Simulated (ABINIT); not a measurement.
**RbCaH3 (Pm-3m): a self-consistent loop beyond G0W0, cycle by cycle**

How far does self-consistency move the gap of RbCaH3 (Pm-3m)?

Main program and level: ABINIT 10.8.3; LDA and many-body steps on it, plane waves.

## 1. The starting structure

Symmetry: Pm-3m, No. 221, cubic system. Conventional cell: a = 4.547 Å, b = 4.547 Å, c = 4.547 Å, α = 90.00°, β = 90.00°, γ = 90.00°. Nearest to Rb lie 12 H at 3.22 Å. Ca has 6 H at 2.27 Å nearest. Nearest to H lie 2 Ca at 2.27 Å and 8 H at 3.22 Å and 4 Rb at 3.22 Å. Farther neighbours are not listed.

The cell and positions come from the Crystallography Open Database and are kept as given unless a step says otherwise.

## 2. Empty states on the mesh, 2×2×2 mesh, 53 bands

This step: ABINIT 10.8.3; DFT, LDA, plane waves, norm-conserving pseudopotentials.

The sums over transitions need many empty states on a uniform mesh; this step solves for them.

The input, run.abi:

```
acell 3*1.0 Angstrom
rprim 
  4.547000000000 0.000000000000 0.000000000000
  0.000000000000 4.547000000000 0.000000000000
  0.000000000000 0.000000000000 4.547000000000
ntypat 3
znucl 37 20 1
natom 5
typat 1 2 3 3 3
xred 
  0.000000000000 0.000000000000 0.000000000000
  0.500000000000 0.500000000000 0.500000000000
  0.000000000000 0.500000000000 0.500000000000
  0.500000000000 0.000000000000 0.500000000000
  0.500000000000 0.500000000000 0.000000000000
pp_dirpath "pseudos"
pseudos "Rb.upf, Ca.upf, H.upf"
ecut 31
ngkpt 2 2 2
nshiftk 1
shiftk 0 0 0
kptopt 1
chksymbreak 0
iscf -2
irdden 1
istwfk *1
nband 53
nbdbuf 4
tolwfr 1e-09
nstep 60
prtvol 0
indata_prefix "in"
outdata_prefix "out"
tmpdata_prefix "tmp"
```

Launch:

```sh
$ OMP_NUM_THREADS=1 mpirun -n 4 abinit run.abi > log
```

Numbers of over 12 decimals in the logs are rounded to 6 here.

The log of the run:

```text
.Version 10.8.3 of ABINIT. v10.8.2 released Aug 2026.

 Symmetries : space group Pm -3 m (#221); Bravais cP (primitive cubic)
[... echo of the input left out ...]
== DATASET  1 ==================================================================
-   mpi_nproc: 4, omp_nthreads: 1 (-1 if OMP is not activated)

--- !DatasetInfo
iteration_state: {dtset: 1, }
dimensions: {natom: 5, nkpt: 4, mband: 53, nsppol: 1, nspinor: 1, nspden: 1, mpw: 5248, }
cutoff_energies: {ecut:  31.0, pawecutdg:  -1.0, }
[...]
0.65996    0.69024    0.69024    0.73285    0.73285    0.73285    0.80697    0.80697
   0.80697    0.94472    0.95704    0.95704    0.95704    0.98665    0.98665    0.98665
   1.02917    1.02917    1.07407    1.07407    1.07408
 prteigrs : prtvol=0 or 1, do not print more k-points.

== END DATASET(S) ==============================================================
================================================================================

 -outvars: echo values of variables after computation  --------
            nband          53
             nkpt           4
          spgroup         221
 [... the other variables as echoed above ...]

 Calculation completed.
```

It took 11 s on 4 MPI ranks of Arm Neoverse V1, shared host; peak memory 0.29 GiB.

Numbers from this step:

```yaml
gap: 2.932 eV
k_of_the_valence_top: 0.5, 0.5, 0
k_of_the_conduction_bottom: 0.5, 0.5, 0
least_direct_gap: 2.932 eV
k_points_computed: 4
lowest_point_of_the_top_converged_band_above_the_valence_top: 25.89 eV
```

On this mesh the gap is 2.932 eV.

The density comes from a self-consistent run that is not shown.

## 3. Screening, 2×2×2 mesh, 49 bands, screening to 87.1 eV

The RPA dielectric matrix is built and inverted for each q.

This step: RPA screening on LDA, plane waves, norm-conserving pseudopotentials.

Edit run.abi of step 2 so:

```diff
@@ -23,10 +23,11 @@
 chksymbreak 0
-iscf -2
-irdden 1
 istwfk *1
-nband 53
-nbdbuf 4
-tolwfr 1e-09
-nstep 60
-prtvol 0
+occopt 1
+irdwfk 1
+optdriver 3
+nband 49
+ecuteps 3.2
+inclvkb 2
+awtr 1
+symchi 1
 indata_prefix "in"
```

The log of the run:

```text
.Version 10.8.3 of ABINIT. v10.8.2 released Aug 2026.

 Symmetries : space group Pm -3 m (#221); Bravais cP (primitive cubic)
[... echo of the input left out ...]
== DATASET  1 ==================================================================
-   mpi_nproc: 4, omp_nthreads: 1 (-1 if OMP is not activated)

--- !DatasetInfo
iteration_state: {dtset: 1, }
dimensions: {natom: 5, nkpt: 4, mband: 49, nsppol: 1, nspinor: 1, nspden: 1, mpw: 5248, }
cutoff_energies: {ecut:  31.0, pawecutdg:  -1.0, }
electrons: {nelect:   2.20000000E+01, charge:   0.00000000E+00, occopt:   1.00000000E+00, tsmear:   1.00000000E-02, }

 SCREENING: Calculation of the susceptibility and dielectric matrices

 Based on a program developped by R.W. Godby, V. Olevano, G. Onida, and L. Reining.
 Incorporated in ABINIT by V. Olevano, G.-M. Rignanese, and M. Torrent.
.Using double precision arithmetic ; gwpc =  8

[... cell and pseudopotentials left out ...]
--------------------------------------------------------------------------------

 ==== K-mesh for the wavefunctions ====
 Number of points in the irreducible wedge :     4
[... list of points left out ...]
 Together with 48 symmetry operations and time-reversal symmetry
 yields     8 points in the full Brillouin Zone.

 ==== Q-mesh for the screening function ====
 Number of points in the irreducible wedge :     4
[... list of points left out ...]
 Together with 48 symmetry operations and time-reversal symmetry
 yields     8 points in the full Brillouin Zone.

 setmesh: FFT mesh size selected  =    30x   30x   30
          total number of points  =        27000

 vcoul_init : cutoff-mode = AUXILIARY_FUNCTION
 q-points for optical limit:   1
     1)      0.000010    0.000020    0.000030

- screening: taking advantage of time-reversal symmetry
- Maximum band index for partially occupied states nbvw = 11
- Remaining bands to be divided among processors   nbcw = 38
- Number of bands treated by each node ~9

 Number of electrons calculated from density =   22.0000; Expected =   22.0000
 average of density, n =  0.034678
 r_s =    1.9023
 omega_plasma =   17.9631 [eV]

 calculating chi0 at frequencies [eV] :
  1    0.000000E+00    0.000000E+00
  2    0.000000E+00    1.796310E+01

--------------------------------------------------------------------------------
  q-point number  1        q = ( 0.000000, 0.000000, 0.000000) [r.l.u.]
--------------------------------------------------------------------------------
[... chi0 elements left out ...]
 For q-point:  0.000010 0.000020 0.000030
  dielectric constant =   3.7971
  dielectric constant without local fields =   4.2845

  Average fulfillment of the sum rule on Im[epsilon] for q-point    1 :     54.38  [%]
[... wings left out ...]
  q-point number  2        q = ( 0.500000, 0.000000, 0.000000) [r.l.u.]
--------------------------------------------------------------------------------
[... chi0 elements left out ...]
  Average fulfillment of the sum rule on Im[epsilon] for q-point    2 :     65.86  [%]

 [... 2 further q-points ...]
```

Elapsed: 5 s, on 4 MPI ranks; peak memory 0.48 GiB; 20 s of CPU time.

This step gave:

```
ε∞ with local fields, on this mesh, along the program's q direction : 3.797
the same without local fields                                       : 4.285
plasma frequency                                                    : 17.96 eV
plane waves in the screening matrix                                 : 171
```

Local fields lower ε∞ by 11 %. On a Γ-centred mesh this coarse the value itself is usually too large, while a short band sum pulls it down.

## 4. G0W0

The self-energy is evaluated for the states that the input lists, and the levels follow from it, in one-shot runs by the linearised quasiparticle equation.

This step: G0W0 on LDA, plane waves, norm-conserving pseudopotentials.

Edit run.abi of step 3 so:

```diff
@@ -26,8 +26,17 @@
 irdwfk 1
-optdriver 3
+optdriver 4
 nband 49
+gwcalctyp 0
+ecutsigx 31
+symsigma 1
+nkptgw 2
+kptgw 
+  0.5000000000 0.5000000000 0.0000000000
+  0.0000000000 0.0000000000 0.0000000000
+bdgw 
+  10 14
+  10 14
 ecuteps 3.2
-inclvkb 2
-awtr 1
-symchi 1
+irdscr 1
+ppmodel 1
 indata_prefix "in"
```

The log of the run:

```text
.Version 10.8.3 of ABINIT. v10.8.2 released Aug 2026.

 Symmetries : space group Pm -3 m (#221); Bravais cP (primitive cubic)
[... echo of the input left out ...]
== DATASET  1 ==================================================================
-   mpi_nproc: 4, omp_nthreads: 1 (-1 if OMP is not activated)

--- !DatasetInfo
iteration_state: {dtset: 1, }
dimensions: {natom: 5, nkpt: 4, mband: 49, nsppol: 1, nspinor: 1, nspden: 1, mpw: 5248, }
cutoff_energies: {ecut:  31.0, pawecutdg:  -1.0, }
electrons: {nelect:   2.20000000E+01, charge:   0.00000000E+00, occopt:   1.00000000E+00, tsmear:   1.00000000E-02, }

 SIGMA: Calculation of the GW corrections

 Based on a program developped by R.W. Godby, V. Olevano, G. Onida, and L. Reining.
 Incorporated in ABINIT by V. Olevano, G.-M. Rignanese, and M. Torrent.
.Using double precision arithmetic ; gwpc =  8

[... cell and pseudopotentials left out ...]
--------------------------------------------------------------------------------

 ==== K-mesh for the wavefunctions ====
 Number of points in the irreducible wedge :     4
[... list of points left out ...]
 Together with 48 symmetry operations and time-reversal symmetry
 yields     8 points in the full Brillouin Zone.

 ==== Q-mesh for screening function ====
 Number of points in the irreducible wedge :     4
[... list of points left out ...]
 Together with 48 symmetry operations and time-reversal symmetry
 yields     8 points in the full Brillouin Zone.

 vcoul_init : cutoff-mode = AUXILIARY_FUNCTION
 q-points for optical limit:   1
     1)      0.000010    0.000020    0.000030
 setmesh: FFT mesh size selected  =    45x   45x   45
          total number of points  =        91125

 Number of electrons calculated from density =   22.0000; Expected =   22.0000
 average of density, n =  0.034678
 r_s =    1.9023
 omega_plasma =   17.9631 [eV]

 === KS Band Gaps ===
  >>>> For spin  1
   Minimum direct gap =   2.9320 [eV], located at k-point      :   0.5000  0.5000  0.0000
   Fundamental gap    =   2.9320 [eV], Top of valence bands at :   0.5000  0.5000  0.0000
                                       Bottom of conduction at :   0.5000  0.5000  0.0000
 SIGMA fundamental parameters:
 PLASMON POLE MODEL  1
 number of plane-waves for SigmaX                 5185
 number of plane-waves for SigmaC and W            171
 number of plane-waves for wavefunctions          5185
 number of bands                                    49
 number of independent spin polarizations            1
 number of spinorial components                      1
 number of k-points in IBZ                           4
 number of q-points in IBZ                           4
 number of symmetry operations                      48
 number of k-points in BZ                            8
 number of q-points in BZ                            8
 number of frequencies for dSigma/dE                 9
 frequency step for dSigma/dE [eV]                0.25
 number of omega for Sigma on real axis              0
 max omega for Sigma on real axis  [eV]           0.00
 zcut for avoiding poles [eV]                     0.10

 EPSILON^-1 parameters (SCR file):
 dimension of the eps^-1 matrix on file            171
 dimension of the eps^-1 matrix used               171
 number of plane-waves for wavefunctions          5185
 number of bands                                    49
 number of q-points in IBZ                           4
 number of frequencies                               2
 number of real frequencies                          1
 number of imag frequencies                          1

 matrix elements of self-energy operator (all in [eV])

 Perturbative Calculation

--- !SelfEnergy_ee
iteration_state: {dtset: 1, }
kpoint     : [   0.500,    0.500,    0.000, ]
spin       : 1
KS_gap     :    2.932
QP_gap     :    5.355
Delta_QP_KS:    2.423
data: !SigmaeeData |
     Band     E0 <VxcDFT>   SigX SigC(E0)      Z dSigC/dE  Sig(E)    E-E0       E
       10  -0.178 -10.559 -14.030   2.328   0.780  -0.282 -11.451  -0.892  -1.069
       11  -0.178 -10.559 -14.030   2.328   0.780  -0.282 -11.451  -0.892  -1.069
       12   2.754  -8.603  -3.729  -3.017   0.824  -0.213  -7.072   1.531   4.286
       13   4.654 -11.039  -4.859  -3.399   0.807  -0.240  -8.796   2.243   6.897
       14   4.654 -11.039  -4.859  -3.399   0.807  -0.240  -8.796   2.243   6.897

--- !SelfEnergy_ee
iteration_state: {dtset: 1, }
kpoint     : [   0.000,    0.000,    0.000, ]
spin       : 1
KS_gap     :    6.262
QP_gap     :    9.627
Delta_QP_KS:    3.365
data: !SigmaeeData |
     Band     E0 <VxcDFT>   SigX SigC(E0)      Z dSigC/dE  Sig(E)    E-E0       E
       10  -0.543 -10.628 -13.684   2.227   0.777  -0.288 -11.272  -0.644  -1.187
       11  -0.543 -10.628 -13.684   2.227   0.777  -0.288 -11.272  -0.644  -1.187
       12   5.719 -13.158  -5.920  -3.777   0.786  -0.272 -10.437   2.721   8.440
       13   5.719 -13.158  -5.920  -3.777   0.786  -0.272 -10.437   2.721   8.440
       14   5.719 -13.158  -5.920  -3.777   0.786  -0.272 -10.437   2.721   8.440

== END DATASET(S) ==============================================================
================================================================================

 -outvars: echo values of variables after computation  --------
           etotal      0.0000000000E+00
            nband          49
             nkpt           4
          spgroup         221
 [... the other variables as echoed above ...]

 Calculation completed.
```

It took 4.5 s on 4 MPI ranks; peak memory 0.6 GiB; 18 s of CPU time.

Numbers from this step:

| Property | Result |
| --- | --- |
| G0W0 gap on the points computed | 5.355 eV |
| starting gap on the mesh | 2.932 eV |
| k of the valence top | 0.5, 0.5, 0 |
| k of the conduction bottom | 0.5, 0.5, 0 |
| Z at the valence top | 0.78 |
| Z at the conduction bottom | 0.824 |
| least direct G0W0 gap on the computed points | 5.355 eV |

The gap on the mesh goes from 2.93 eV to 5.35 eV, a correction of +2.42 eV.

## 5. QSGW, cycle 1

This step: QSGW on LDA, plane waves, norm-conserving pseudopotentials.

Edit run.abi of step 4 so:

```diff
@@ -28,12 +28,16 @@
 nband 49
-gwcalctyp 0
+gwcalctyp 28
 ecutsigx 31
-symsigma 1
-nkptgw 2
+symsigma 0
+nkptgw 4
 kptgw 
+  0.0000000000 0.0000000000 0.0000000000
+  0.5000000000 0.0000000000 0.0000000000
   0.5000000000 0.5000000000 0.0000000000
-  0.0000000000 0.0000000000 0.0000000000
+  0.5000000000 0.5000000000 0.5000000000
 bdgw 
-  10 14
-  10 14
+  9 35
+  9 35
+  9 35
+  9 35
 ecuteps 3.2
@@ -41,2 +45,3 @@
 ppmodel 1
+rhoqpmix 0.3
 indata_prefix "in"
```

The log of the run:

```text
.Version 10.8.3 of ABINIT. v10.8.2 released Aug 2026.

 Symmetries : space group Pm -3 m (#221); Bravais cP (primitive cubic)
[... echo of the input left out ...]
== DATASET  1 ==================================================================
-   mpi_nproc: 4, omp_nthreads: 1 (-1 if OMP is not activated)

--- !DatasetInfo
iteration_state: {dtset: 1, }
dimensions: {natom: 5, nkpt: 4, mband: 49, nsppol: 1, nspinor: 1, nspden: 1, mpw: 5248, }
cutoff_energies: {ecut:  31.0, pawecutdg:  -1.0, }
electrons: {nelect:   2.20000000E+01, charge:   0.00000000E+00, occopt:   1.00000000E+00, tsmear:   1.00000000E-02, }

 SIGMA: Calculation of the GW corrections

 Based on a program developped by R.W. Godby, V. Olevano, G. Onida, and L. Reining.
 Incorporated in ABINIT by V. Olevano, G.-M. Rignanese, and M. Torrent.
.Using double precision arithmetic ; gwpc =  8

[... cell and pseudopotentials left out ...]
--------------------------------------------------------------------------------

 ==== K-mesh for the wavefunctions ====
 Number of points in the irreducible wedge :     4
[... list of points left out ...]
 Together with 48 symmetry operations and time-reversal symmetry
 yields     8 points in the full Brillouin Zone.

 ==== Q-mesh for screening function ====
 Number of points in the irreducible wedge :     4
[... list of points left out ...]
 Together with 48 symmetry operations and time-reversal symmetry
 yields     8 points in the full Brillouin Zone.

 vcoul_init : cutoff-mode = AUXILIARY_FUNCTION
 q-points for optical limit:   1
     1)      0.000010    0.000020    0.000030
 setmesh: FFT mesh size selected  =    45x   45x   45
          total number of points  =        91125

 Number of electrons calculated from density =   22.0000; Expected =   22.0000
[...]
--- !SelfEnergy_ee
iteration_state: {dtset: 1, }
kpoint     : [   0.500,    0.500,    0.000, ]
spin       : 1
KS_gap     :    2.932
QP_gap     :    5.933
Delta_QP_KS:    3.001
data: !SigmaeeData |
     Band     E_DFT   <VxcDFT>   E(N-1)  <Hhartree>   SigX  SigC[E(N-1)]    Z     dSigC/dE  Sig[E(N)]  DeltaE  E(N)_pert E(N)_diago
[...]
--- !SelfEnergy_ee
iteration_state: {dtset: 1, }
kpoint     : [   0.500,    0.500,    0.500, ]
spin       : 1
KS_gap     :    4.418
QP_gap     :    7.939
Delta_QP_KS:    3.521
data: !SigmaeeData |
     Band     E_DFT   <VxcDFT>   E(N-1)  <Hhartree>   SigX  SigC[E(N-1)]    Z     dSigC/dE  Sig[E(N)]  DeltaE  E(N)_pert E(N)_diago
[...]
34    17.712    -6.517    17.712    24.229    -0.949    -4.323     1.000     0.000    -5.272     1.245    18.957    19.094
       35    17.712    -6.517    17.712    24.229    -0.949    -4.309     1.000     0.000    -5.258     1.259    18.971    19.100

 New Fermi energy :        6.098767E-02 Ha ,    1.659559E+00 eV

 === QP Band Gaps ===
  >>>> For spin  1
   Minimum direct gap =   5.8066 [eV], located at k-point      :   0.5000  0.5000  0.0000
   Fundamental gap    =   5.6414 [eV], Top of valence bands at :   0.5000  0.0000  0.0000
                                       Bottom of conduction at :   0.5000  0.5000  0.0000

 writing QP data on file : out_QPS

 Convergence of QP corrections
 >>>>> For spin  1 <<<<<
.  kptgw no:  1; Maximum DeltaE = (   3.462   0.000) for band index: 14
.  kptgw no:  2; Maximum DeltaE = (   3.170  -0.000) for band index: 13
.  kptgw no:  3; Maximum DeltaE = (   2.166   0.028) for band index:  8
.  kptgw no:  4; Maximum DeltaE = (  -1.145  -0.000) for band index:  9

== END DATASET(S) ==============================================================
================================================================================

 -outvars: echo values of variables after computation  --------
           etotal      0.0000000000E+00
            nband          49
             nkpt           4
          spgroup         221
 [... the other variables as echoed above ...]

 Calculation completed.
```

It took 17 s on 4 MPI ranks; peak memory 1.3 GiB; 67 s of CPU time.

This step gave:

```yaml
quasiparticle_gap_on_the_mesh: 5.641 eV
gap_of_the_density_functional_on_the_mesh: 2.932 eV
k_of_the_valence_top: 0.5, 0, 0
k_of_the_conduction_bottom: 0.5, 0.5, 0
z_at_the_valence_top: 1
z_at_the_conduction_bottom: 1
least_direct_quasiparticle_gap_on_the_computed_points: 5.806 eV
```

Against G0W0 in ABINIT (2×2×2 mesh, 49 bands, screening to 87.1 eV, Godby-Needs plasmon pole), the gap moves by +0.286 eV.

(Continued in part 2 of 4.)

[Paths, hosts, dates, memory and timing lines, banners, echoed tables and standing remarks are left out of the program output.]

[Logs are printed without paths, hosts, clocks, repeated set-up lines and the standing remarks that a program may print on its own settings, such as how far it seeks lower states.]

[Runs of the session that timed out or met a known fault of the program may be left out.]

[Hosts, paths, dates, database ids (printed as entryN), source tags and the programs' standing remarks are cut or masked in the printed files.]

[G0W0 gaps are taken among the corrected bands and points alone; a level outside them can change the order at an edge.]

[Where the unnamed code stands beside ABINIT at settings called matched, ABINIT's density can come from a denser mesh and the files from another edition; pairs whose starting gaps differed by over 0.03 eV were left out, so agreement reads better than it is.]
